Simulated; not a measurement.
**Polarisability and absorbance of two-dimensional GeF4 (model structure)**

Wanted: the polarisability per area and the absorbance of a GeF4 (model structure) sheet. The structure is a model built here, which may or may not match a known phase.

Method: DFT, PBE, plane-wave PAW, default files, scalar-relativistic, independent-particle optical response without local fields.

### Step 1. The starting structure

The cell holds 5 atoms: 1 Ge and 4 F. Cell: a = 3.861 Å, b = 5.461 Å, c = 30.967 Å, α = 90.0°, β = 90.0°, γ = 45.0°. All Sn replaced by Ge in a single layer of SnF4. Vacuum lies along c. The height across the vacuum is the one that the program set for its solve, not the one typed.

### Step 2. Relaxation

Spectra hang on bond lengths, so the cell is first brought to its minimum.

This step: DFT, PBE, plane-wave PAW, default files, scalar-relativistic, relaxation.

Contents of input.yaml:

```yaml
crystal:
  lattice:
    - [3.86129428, 0.0, 0.0]
    - [3.86129428, 3.86129428, 0.0]
    - [0.0, 0.0, 19.75882]
  atoms:
    - { symbol: Ge, position: [0.0, 0.0, 0.5] }
    - { symbol: F, position: [0.5, 0.5, 0.5] }
    - { symbol: F, position: [0.5, 0.0, 0.5] }
    - { symbol: F, position: [0.0, 0.0, 0.59068561] }
    - { symbol: F, position: [0.0, 0.0, 0.40931439] }
  periodic: [true, true, false]
kpoints:
  mp_grid: { grid: [10, 10, 1] }
scf:
  occupations: { method: fermi_dirac, width: 0.05 }
hamiltonian:
  xc: pbe
  pseudopotentials: { kind: paw }
output:
  forces: true
  stress: true
relax:
  f_tol: 0.02
  max_steps: 50
  cell: {}
```

Command:

```bash
$ dft run input.yaml --threads 4 --pin off --max-ram 8192MiB --backend cpu --events-out ev --progress --plain --runs-dir out
```

Numbers of over 12 decimals in the logs are rounded to 6 here.

Output:

```text
Warning: crystal.periodic: the lattice vector that does not repeat stood 0.000° off the slab's normal, 19.759 Å along it as the deck builds it. The run solves the slab on a vector along the normal, 30.967 Å long, with every atom where it was (on the deck's vector they left 16.18 Å outside them, and the widest stretch free of ions among them is 1.79 Å). A fractional position that the run reports is one of the run's ce [...]
crystal.periodic: the lattice vector that does not repeat stood 0.000° off the slab's normal, 19.759 Å along it as the deck builds it. The run solves the slab on a vector along the normal, 30.967 Å long, with every atom where it was (on the deck's vector they left 16.18 Å outside them, and the widest stretch free of ions among them is 1.79 Å). A fractional position that the run reports is one of the run's cell, which [...]
Engine: dft, x86_64-unknown-linux-gnu
Pseudopotentials: kind: paw
Pseudopotential: Ge, paw, valence charge 14, recommended cutoff 420 eV (normal), Ge.paw
Pseudopotential: F, paw, valence charge 7, recommended cutoff 420 eV (normal), F.paw
Functional definition: PBE
  parameter kappa = 0.804
  parameter beta = 0.066725
  exchange = pbe_x(kappa = kappa, mu = beta*pi^2/3)
  correlation = pbe_c(beta = beta)
Crystal: 5 atoms, lattice volume = 461.711 Å³
Basis set: ecut = 420 eV, 9103 PW (Γ), exchange–correlation on 54×80×432 points (8 copies of the dense FFT grid, shifted against one another)
Bands: 26, of which v1, the nominal top of the filled ones, is band 21 counted from 1 (20 counted from 0)
Symmetry: 16 space group operations
Space group: P4/mmm (ITA 123), of the structure as read, at distance tolerance 7.7e-5 Å
k-points: 21 of 100
Non-local potential: Ge, projectors of the file, l = 0: 2, l = 1: 2, l = 2: 3, l = 3: 1
Non-local potential: F, projectors of the file, l = 0: 2, l = 1: 2, l = 2: 1
PAW form: soft (Blöchl's): semilocal exchange-correlation on the pseudo side does not see the compensation charge
PAW one-centre angular grid: Ge, 590 points (default); XC on 64 Gauss nodes
PAW one-centre angular grid: F, 110 points (default); XC on 64 Gauss nodes
Initial density: superposition of atomic densities (neutral atoms: chi_scale 0, normalization atom), corrected by the library's trained network
Initial wavefunctions: pseudopotential atomic-orbital guess
Functional: x = pbe(κ = 0.804, μ = 0.219515), c = pbe(β = 0.066725)
SCF iter   1: F=—  HF=-7528.564252 eV  |F-HF|=—  |Δ(HF+E_count)|=         —  Δρ=1.08e-3  dr2=1.64e-3  ethr=1.77e-3  ⟨swp⟩=8.7  Hψ=3053  notcnv=0
preconditioner: auto → Resta (q_TF=auto, 1.830 Å⁻¹)  ε∞=1.3  [insulator: Δε(μ)=3.507 eV  Ē_g=20.521 eV  σ=0.050 eV  W_gap=1.00  n_scr=54 (ndim 8)  ℏωp=11.2 eV  f_vac=0.836  D(μ)=0.00/eV (n_scr^D=0)  ε∞_Penn≈1.3  vacuum switching on, ρ_ref=3.1e-2 e/Å³]
SCF iter   2: F=—  HF=-7528.565591 eV  |F-HF|=—  |Δ(HF+E_count)|=   1.34e-3  Δρ=4.82e-4  dr2=3.56e-4  ethr=3.90e-6  ⟨swp⟩=3.8  Hψ=1668  notcnv=0  defer=19
SCF iter   3: F=—  HF=-7528.566004 eV  |F-HF|=—  |Δ(HF+E_count)|=   4.13e-4  Δρ=2.41e-4  dr2=1.26e-4  ethr=8.47e-7  ⟨swp⟩=2.4  Hψ=907  notcnv=0  defer=19
SCF iter   4: F=—  HF=-7528.566175 eV  |F-HF|=—  |Δ(HF+E_count)|=   1.70e-4  Δρ=6.23e-5  dr2=1.73e-5  ethr=3.00e-7  ⟨swp⟩=3.3  Hψ=1087  notcnv=0  defer=20
SCF iter   5: F=—  HF=-7528.566290 eV  |F-HF|=—  |Δ(HF+E_count)|=   1.15e-4  Δρ=1.30e-5  dr2=5.78e-7  ethr=4.12e-8  ⟨swp⟩=2.3  Hψ=782  notcnv=0  defer=20
SCF iter   6: F=-7528.566295 eV  HF=-7528.566295 eV  |F-HF|=4.16e-7  |Δ(HF+E_count)|=   5.14e-6  Δρ=5.06e-6  dr2=6.88e-8  ethr=2.38e-10  ⟨swp⟩=6.4  Hψ=2508  notcnv=0
SCF 1 converged in 6 iterations: F = -7528.566295 eV  dr2 = 6.88e-8
  greatest PAW one-centre occupation: 0.999 electrons in one spin orbital (limit 2), on the Ge atom at site 0 (counted from 0), in its partial waves of l = 2
relax step   1: F+E_penalty+E_count = -7528.56629513 eV  Δ(F+E_penalty+E_count) = +0.000e0 eV  max|allowed force component| = 1.845e0 eV/Å  Δτ_max = 0.0000 Å  P = -0.875 N/m  Ω = 461.711 Å³  fix = [c, alpha, beta]  reactions: c +0.000 N/m  (6 SCF iters, dr2 threshold 1.00e-7 eV, accepted)
Crystal: 5 atoms, lattice volume = 459.089 Å³
Basis set: ecut = 420 eV, 9031 PW (Γ), exchange–correlation on 54×80×432 points (8 copies of the dense FFT grid, shifted against one another)
Initial density: handed on by an earlier stage of this run
Initial wavefunctions: those handed on with the density
iter 1 solved again at ethr=5.87e-5 eV; its pass at ethr=3.10e-3 eV (dr2=2.46e-2 eV) is discarded
SCF iter   1: F=—  HF=-7528.691690 eV  |F-HF|=—  |Δ(HF+E_count)|=         —  Δρ=4.81e-3  dr2=2.47e-2  ethr=5.87e-5  ⟨swp⟩=2.1  Hψ=2586  notcnv=0
preconditioner: auto → Resta (q_TF=auto, 1.831 Å⁻¹)  ε∞=1.3  [insulator: Δε(μ)=3.915 eV  Ē_g=20.749 eV  σ=0.050 eV  W_gap=1.00  n_scr=54 (ndim 8)  ℏωp=11.2 eV  f_vac=0.837  D(μ)=0.00/eV (n_scr^D=0)  ε∞_Penn≈1.3  vacuum switching on, ρ_ref=3.1e-2 e/Å³]
SCF iter   2: F=—  HF=-7528.685955 eV  |F-HF|=—  |Δ(HF+E_count)|=   5.73e-3  Δρ=1.91e-3  dr2=2.27e-3  ethr=5.87e-5  ⟨swp⟩=2.8  Hψ=948  notcnv=0
SCF iter   3: F=—  HF=-7528.686617 eV  |F-HF|=—  |Δ(HF+E_count)|=   6.62e-4  Δρ=6.77e-4  dr2=4.78e-4  ethr=5.40e-6  ⟨swp⟩=2.7  Hψ=919  notcnv=0
SCF iter   4: F=—  HF=-7528.686787 eV  |F-HF|=—  |Δ(HF+E_count)|=   1.70e-4  Δρ=2.77e-4  dr2=1.02e-4  ethr=1.14e-6  ⟨swp⟩=2.2  Hψ=854  notcnv=0
SCF iter   5: F=—  HF=-7528.686804 eV  |F-HF|=—  |Δ(HF+E_count)|=   1.63e-5  Δρ=9.93e-5  dr2=1.52e-5  ethr=2.44e-7  ⟨swp⟩=3.3  Hψ=1174  notcnv=0
SCF iter   6: F=-7528.686806 eV  HF=-7528.686805 eV  |F-HF|=2.56e-7  |Δ(HF+E_count)|=   1.69e-6  Δρ=1.86e-5  dr2=2.94e-7  ethr=1.19e-9  ⟨swp⟩=5.1  Hψ=2889  notcnv=0
SCF 2 converged in 6 iterations: F = -7528.686806 eV  dr2 = 2.94e-7
relax step   2: F+E_penalty+E_count = -7528.68680551 eV  Δ(F+E_penalty+E_count) = -1.205e-1 eV  max|allowed force component| = 9.931e-1 eV/Å  Δτ_max = 0.0401 Å  P = -0.380 N/m  Ω = 459.089 Å³  energy of the carried Pulay correction = +1.861e-3 eV  fix = [c, alpha, beta]  reactions: c +0.000 N/m  (6 SCF iters, dr2 threshold 5.00e-7 eV, accepted)
Crystal: 5 atoms, lattice volume = 457.239 Å³
Basis set: ecut = 420 eV, 8983 PW (Γ), exchange–correlation on 54×80×432 points (8 copies of the dense FFT grid, shifted against one another)
iter 1 solved again at ethr=7.91e-5 eV; its pass at ethr=3.10e-3 eV (dr2=3.32e-2 eV) is discarded
SCF iter   1: F=—  HF=-7528.732834 eV  |F-HF|=—  |Δ(HF+E_count)|=         —  Δρ=5.44e-3  dr2=3.42e-2  ethr=7.91e-5  ⟨swp⟩=2.0  Hψ=2579  notcnv=0
preconditioner: auto → Resta (q_TF=auto, 1.833 Å⁻¹)  ε∞=1.3  [insulator: Δε(μ)=4.427 eV  Ē_g=20.933 eV  σ=0.050 eV  W_gap=1.00  n_scr=54 (ndim 8)  ℏωp=11.3 eV  f_vac=0.839  D(μ)=0.00/eV (n_scr^D=0)  ε∞_Penn≈1.3  vacuum switching on, ρ_ref=3.2e-2 e/Å³]
SCF iter   2: F=—  HF=-7528.723997 eV  |F-HF|=—  |Δ(HF+E_count)|=   8.84e-3  Δρ=2.14e-3  dr2=2.92e-3  ethr=7.91e-5  ⟨swp⟩=2.7  Hψ=980  notcnv=0
SCF iter   3: F=—  HF=-7528.724718 eV  |F-HF|=—  |Δ(HF+E_count)|=   7.21e-4  Δρ=7.28e-4  dr2=4.80e-4  ethr=6.96e-6  ⟨swp⟩=2.6  Hψ=888  notcnv=0
SCF iter   4: F=—  HF=-7528.724945 eV  |F-HF|=—  |Δ(HF+E_count)|=   2.27e-4  Δρ=2.77e-4  dr2=9.35e-5  ethr=1.14e-6  ⟨swp⟩=2.2  Hψ=847  notcnv=0
SCF iter   5: F=—  HF=-7528.724966 eV  |F-HF|=—  |Δ(HF+E_count)|=   2.12e-5  Δρ=9.94e-5  dr2=1.74e-5  ethr=2.23e-7  ⟨swp⟩=2.8  Hψ=1040  notcnv=0
SCF iter   6: F=-7528.724967 eV  HF=-7528.724967 eV  |F-HF|=6.40e-8  |Δ(HF+E_count)|=   8.19e-7  Δρ=1.95e-5  dr2=4.11e-7  ethr=1.19e-9  ⟨swp⟩=5.1  Hψ=2999  notcnv=0
SCF 3 converged in 6 iterations: F = -7528.724967 eV  dr2 = 4.11e-7
relax step   3: F+E_penalty+E_count = -7528.72496672 eV  Δ(F+E_penalty+E_count) = -3.816e-2 eV  max|allowed force component| = 2.751e-1 eV/Å  Δτ_max = 0.0469 Å  P = +0.115 N/m  Ω = 457.239 Å³  energy of the carried Pulay correction = +3.180e-3 eV  fix = [c, alpha, beta]  reactions: c +0.000 N/m  (6 SCF iters, dr2 threshold 5.00e-7 eV, accepted)
[...]
relax step   4: F+E_penalty+E_count = -7528.72726847 eV  Δ(F+E_penalty+E_count) = -2.302e-3 eV  max|allowed force component| = 1.090e-2 eV/Å  Δτ_max = 0.0095 Å  P = +0.016 N/m  Ω = 457.554 Å³  energy of the carried Pulay correction = +2.955e-3 eV  fix = [c, alpha, beta]  reactions: c +0.000 N/m  (5 SCF iters, dr2 threshold 5.00e-7 eV, accepted)
Initial wavefunctions: pseudopotential atomic-orbital guess (no wavefunctions were taken with the density)
iter 1 solved again at ethr=2.13e-7 eV; its pass at ethr=3.10e-3 eV (dr2=8.93e-5 eV) is discarded
SCF iter   1: F=—  HF=-7528.724388 eV  |F-HF|=—  |Δ(HF+E_count)|=         —  Δρ=4.45e-5  dr2=1.41e-6  ethr=2.13e-7  ⟨swp⟩=4.5  Hψ=5093  notcnv=0
preconditioner: auto → Resta (q_TF=auto, 1.832 Å⁻¹)  ε∞=1.3  [insulator: Δε(μ)=4.350 eV  Ē_g=20.831 eV  σ=0.050 eV  W_gap=1.00  n_scr=54 (ndim 8)  ℏωp=11.3 eV  f_vac=0.840  D(μ)=0.00/eV (n_scr^D=0)  ε∞_Penn≈1.3  vacuum switching on, ρ_ref=3.1e-2 e/Å³]
SCF iter   2: F=—  HF=-7528.724501 eV  |F-HF|=—  |Δ(HF+E_count)|=   1.12e-4  Δρ=1.92e-5  dr2=4.97e-7  ethr=3.35e-9  ⟨swp⟩=3.0  Hψ=1147  notcnv=0
SCF iter   3: F=—  HF=-7528.724501 eV  |F-HF|=—  |Δ(HF+E_count)|=   1.47e-7  Δρ=1.07e-5  dr2=1.21e-7  ethr=1.18e-9  ⟨swp⟩=2.5  Hψ=900  notcnv=0
SCF iter   4: F=—  HF=-7528.724501 eV  |F-HF|=—  |Δ(HF+E_count)|=   4.29e-8  Δρ=2.86e-6  dr2=2.10e-8  ethr=2.89e-10  ⟨swp⟩=2.8  Hψ=1016  notcnv=0
SCF iter   5: F=—  HF=-7528.724501 eV  |F-HF|=—  |Δ(HF+E_count)|=   3.29e-9  Δρ=5.50e-7  dr2=3.99e-10  ethr=5.00e-11  ⟨swp⟩=2.7  Hψ=947  notcnv=0
SCF iter   6: F=—  HF=-7528.724501 eV  |F-HF|=—  |Δ(HF+E_count)|=  2.05e-10  Δρ=1.16e-7  dr2=2.95e-11  ethr=1.00e-12  ⟨swp⟩=2.5  Hψ=1049  notcnv=0
SCF iter   7: F=-7528.724501 eV  HF=-7528.724501 eV  |F-HF|=6.00e-11  |Δ(HF+E_count)|=  3.73e-11  Δρ=1.04e-8  dr2=2.02e-13  ethr=1.00e-12  ⟨swp⟩=7.0  Hψ=2891  notcnv=0
SCF 5 converged in 7 iterations: F = -7528.724501 eV  dr2 = 2.02e-13
relax step   5: F+E_penalty+E_count = -7528.72450071 eV  Δ(F+E_penalty+E_count) = +2.768e-3 eV  max|allowed force component| = 1.042e-2 eV/Å  Δτ_max = 0.0000 Å  P = -0.031 N/m  Ω = 457.554 Å³  fix = [c, alpha, beta]  reactions: c +0.000 N/m  stress off target by 3.12e-2 N/m on what of the cell is left free  SCF on the basis re-selected at this cell (its energy is not comparable with the rows above)  (7 SCF iters)
basis re-selected at this cell: Δ(F+E_penalty+E_count) = +2.768e-3 eV, ΔP = -0.047 N/m vs the last step (what re-selecting the basis moved, of the pressure what is left beyond the Pulay correction that the steps carried, after the strain that the cell walked since its last selection, with what the two solves' SCF thresholds leave and, on support functions, any second-order correction that the steps lacked; it is no m [...]
SCF converged after 7 iterations
Free energy (F): -7528.724501 eV
Harris-Foulkes:  -7528.724501 eV  (|F-HF|=6.00e-11)
Internal energy: -7528.724501 eV  (E = F + TS)
E sigma→0 (E₀):  -7528.724501 eV
Fermi energy:    -8.375528 eV
--- Per-component energies (eV) ---
  E_band       = -892.320077
  E_kinetic    = 934.178637
  E_local      = -76171.694084  (includes V_loc(G=0)·N_el)
  E_nonlocal   = 719.426747
  E_hartree    = 37342.169712
  E_xc         = -390.668566
  E_vxc        = -468.815910  (∫ρ·V_xc dr)
  E_paw        = -2829.691601  (= ΣΔE_a)
  E_vpaw       = -589.763782  (= ΣTr[D̂ρ^β])
  E_aug_tail   = 0.008866  (compensation charges beyond the density's cutoff)
  E_ewald      = 32867.545788
  E_smearing   = -0.000000  (= −TS)
  E_closure    = 0.000000  (closes the sum)
  Σ components = -7528.724501   (vs F -7528.724501, Δ=0.00e0)
--- Forces (eV/Å), atoms counted from 1 ---
  atom   1  Ge     0.00000000     0.00000000     0.00000000
  atom   2  F      0.00000000     0.00000000     0.00000000
  atom   3  F      0.00000000     0.00000000     0.00000000
  atom   4  F     -0.00000000     0.00000000    -0.01041724
  atom   5  F     -0.00000000     0.00000000     0.01041724
  max |Σ_I F_I| component: 2.97e-28 eV/Å
--- 2D stress c σ (N/m, compression-positive) ---
       -0.031204       0.000000       0.000000
        0.000000      -0.031204       0.000000
        0.000000       0.000000       0.000000
  P = ½ c Tr σ = -0.0312 N/m
--- Relaxed structure (4 steps of the walk, 4 accepted, 1 SCFs on fresh bases) ---
  F+E_penalty+E_count = -7528.72450071 eV   max|allowed force component| = 1.042e-2 eV/Å   (the final SCF, on the basis selected at the relaxed cell)
  cell:  # Å, volume = 457.5537 Å³
    - [3.843872, 0, 0.0]
    - [3.843872, 3.843872, 0.0]
    - [0.0, 0.0, 30.967363]
  atoms:
    - { symbol: Ge, position: [0, 0, 0.319027] }
    - { symbol: F, position: [0.5, 0.5, 0.319027] }
    - { symbol: F, position: [0.5, 0, 0.319027] }
    - { symbol: F, position: [0, 0, 0.374387] }
    - { symbol: F, position: [0, 0, 0.263666] }
```

Wall time 15 s (4 threads of Intel Xeon Platinum 8375C at 2.90GHz (Ice Lake), shared host); peak memory 0.9 GiB; 56 s of CPU time.

With the open boundary the program solves in a cell lengthened to 31.0 Å along the normal; volumes below are of that cell.

Relaxation path:

| step | energy less that of the first step (eV) | largest force component (eV/Å) | volume (Å³) |
| --- | --- | --- | --- |
| 1 | 0.0000 | 1.8452 | 461.71 |
| 2 | -0.1205 | 0.9931 | 459.09 |
| 3 | -0.1587 | 0.2752 | 457.24 |
| 4 | -0.1610 | 0.0109 | 457.55 |
| 5* | -0.1582 | 0.0104 | 457.55 |

Relaxation steps marked * repeat the geometry before them on a plane-wave basis chosen anew for their cell, so energy and pressure can jump there.

Forces are held to the 16 operations that the run works with; a distortion that breaks them can't arise in this run.

| cell as run | before | after | change |
| --- | --- | --- | --- |
| a (Å) | 3.861 | 3.844 | -0.5 % |
| b (Å) | 5.461 | 5.436 | -0.5 % |

The atoms that moved most (Å, along periodic axes as changes of fractional coordinates times the final cell, across vacuum about the mean position):

| atom | dx | dy | dz | length |
| --- | --- | --- | --- | --- |
| F5 | 0.000 | 0.000 | 0.077 | 0.077 |
| F4 | 0.000 | 0.000 | -0.077 | 0.077 |

The relaxed structure:

```xyz
5
Lattice="3.8439 0.0000 0.0000 3.8439 3.8439 0.0000 0.0000 0.0000 30.9674" Properties=species:S:1:pos:R:3
Ge    0.0000    0.0000    9.8794
F     3.8439    1.9219    9.8794
F     1.9219    0.0000    9.8794
F     0.0000    0.0000   11.5938
F     0.0000    0.0000    8.1650
```

The relaxation ends with a largest force component of 0.010 eV/Å.

### Step 3. Ground state and bands

First the ground state: is it a metal or has it a gap?

This step: DFT, PBE, plane-wave PAW, default files, scalar-relativistic, ground state.

The cell differs from the one that the last finished run ended in (c 30.967 → 18.430 Å).

Contents of input.yaml:

```yaml
crystal:
  lattice:
    - [3.8438722143, 0.0, 0.0]
    - [3.8438722143, 3.8438722143, 0.0]
    - [0.0, 0.0, 18.43]
  atoms:
    - { symbol: Ge, position: [0.0, 0.0, 0.5] }
    - { symbol: F, position: [0.5, 0.5, 0.5] }
    - { symbol: F, position: [0.5, 0.0, 0.5] }
    - { symbol: F, position: [0.0, 0.0, 0.5930203843] }
    - { symbol: F, position: [0.0, 0.0, 0.4069796157] }
kpoints:
  mp_grid: { grid: [10, 10, 1] }
  band_path:
    path: [[0.5, 0.0, 0.0], [0.0, 0.0, 0.0], [0.5, 0.5, 0.0], [0.5, 0.0, 0.0]]
    npoints: 20
scf:
  occupations: { method: fermi_dirac, width: 0.05 }
  n_extra_bands: 9
hamiltonian:
  xc: pbe
  pseudopotentials: { kind: paw }
output:
  forces: true
  stress: true
  populations: true
  write_bands: true
```

Output:

```text
[...]
Crystal: 5 atoms, lattice volume = 272.310 Å³
Basis set: ecut = 420 eV, 5341 PW (Γ), exchange–correlation on 54×80×250 points (8 copies of the dense FFT grid, shifted against one another)
Bands: 30, of which v1, the nominal top of the filled ones, is band 21 counted from 1 (20 counted from 0)
Symmetry: 16 space group operations
[...]
k-points: 21 of 100
[...]
SCF iter   1: F=—  HF=-7528.723001 eV  |F-HF|=—  |Δ(HF+E_count)|=         —  Δρ=1.16e-3  dr2=1.51e-3  ethr=1.77e-3  ⟨swp⟩=6.2  Hψ=2834  notcnv=0  defer=17
[...]
SCF iter   7: F=-7528.724415 eV  HF=-7528.724415 eV  |F-HF|=2.67e-10  |Δ(HF+E_count)|=   2.69e-7  Δρ=1.40e-6  dr2=3.20e-9  ethr=1.38e-10  ⟨swp⟩=7.2  Hψ=2720  notcnv=0
SCF 1 converged in 7 iterations: F = -7528.724415 eV  dr2 = 3.20e-9
[...]
NSCF: frozen V_eff on 61 k-points
SCF converged after 7 iterations
an eigenvalue changed by more than its tolerance at an iteration that met the thresholds in force, so the SCF went on 1 time: the last check found none over its tolerance
Free energy (F): -7528.724415 eV
[...]
Internal energy: -7528.724415 eV  (E = F + TS)
E sigma→0 (E₀):  -7528.724415 eV
Fermi energy:    -5.715343 eV
[...]
--- Forces (eV/Å), atoms counted from 1 ---
  atom   1  Ge     0.00000000    -0.00000000     0.00000000
  atom   2  F      0.00000000     0.00000000     0.00000000
  atom   3  F      0.00000000     0.00000000     0.00000000
  atom   4  F      0.00000000     0.00000000    -0.01039678
  atom   5  F      0.00000000     0.00000000     0.01039678
  max |Σ_I F_I| component: 1.73e-18 eV/Å
--- Stress (GPa, compression-positive) ---
       -0.017014       0.000000       0.000000
        0.000000      -0.017014       0.000000
        0.000000       0.000000      -0.020794
  P = ⅓ Tr σ = -0.0183 GPa (-0.183 kbar)
--- Band table (eV; the first three rows and the last of 21) ---
  k-point 0: bands = [... 17 lower, -8.5399, -8.5399, -8.3022, -8.3022, -3.6251, 1.8455, 1.9032, 2.8159, ... 5 higher]
  k-point 1: bands = [... 17 lower, -8.5378, -8.4478, -8.3390, -8.3022, -3.4905, 1.9512, 1.9991, 2.9177, ... 5 higher]
  k-point 2: bands = [... 17 lower, -8.5323, -8.4352, -8.3020, -8.2739, -3.0983, 2.2589, 2.2864, 3.2086, ... 5 higher]
  k-point 20: bands = [... 17 lower, -8.9237, -8.7933, -7.9750, -7.9750, 0.5798, 1.3959, 1.3959, 4.9825, ... 5 higher]
--- Löwdin populations: 5 sites ---
  site symbol       q [e]
     0     Ge     12.1455
     1      F      7.4284
     2      F      7.4284
     3      F      7.4108
     4      F      7.4108
  spilling = 0.004191 (of n_electrons = 42.000000)
```

It took 4.6 s on 4 threads; peak memory 0.75 GiB.

The column dr2 measures how far the density is from self-consistency, as an energy; F and HF (Harris–Foulkes) agree once it is small.

This step gave:

```
free energy                  : -7528.7244 eV
Fermi energy                 : -5.715 eV
gap by band count            : 4.350 eV
electrons                    : 42
symmetry operations          : 16
gap on the k-mesh            : 4.350 eV
gap on the path              : 4.350 eV
least direct gap on the path : 4.677 eV
```

There is a gap, 4.35 eV on the path, so no carriers' term is needed. The cell is left with forces up to 0.01 eV/Å after its relaxation.

Electronic bands along the path, in eV, zero at the Fermi level; v1 is the highest filled band, c1 the lowest empty one:

| point | v4 | v3 | v2 | v1 | c1 | c2 | c3 | c4 |
| --- | --- | --- | --- | --- | --- | --- | --- | --- |
| M | -3.21 | -3.08 | -2.26 | -2.26 | 6.29 | 7.11 | 7.11 | 10.70 |
| halfway | -2.82 | -2.76 | -2.48 | -2.46 | 3.56 | 8.78 | 8.78 | 9.31 |
| Γ | -2.83 | -2.83 | -2.59 | -2.59 | 2.09 | 7.56 | 7.62 | 8.53 |
| halfway | -2.81 | -2.78 | -2.59 | -2.48 | 2.90 | 8.19 | 8.22 | 9.09 |
| X | -3.01 | -2.80 | -2.58 | -2.27 | 4.25 | 7.64 | 9.86 | 9.95 |
| halfway | -3.01 | -2.81 | -2.46 | -2.27 | 4.82 | 7.40 | 9.39 | 10.17 |
| M | -3.21 | -3.08 | -2.26 | -2.26 | 6.29 | 7.11 | 7.11 | 10.70 |

(Continued in part 2 of 2.)

[Logs are printed without paths, hosts, clocks, repeated set-up lines and the standing remarks that a program may print on its own settings, such as how far it seeks lower states.]

[Hosts, paths, dates, database ids (printed as entryN), source tags and the programs' standing remarks are cut or masked in the printed files.]
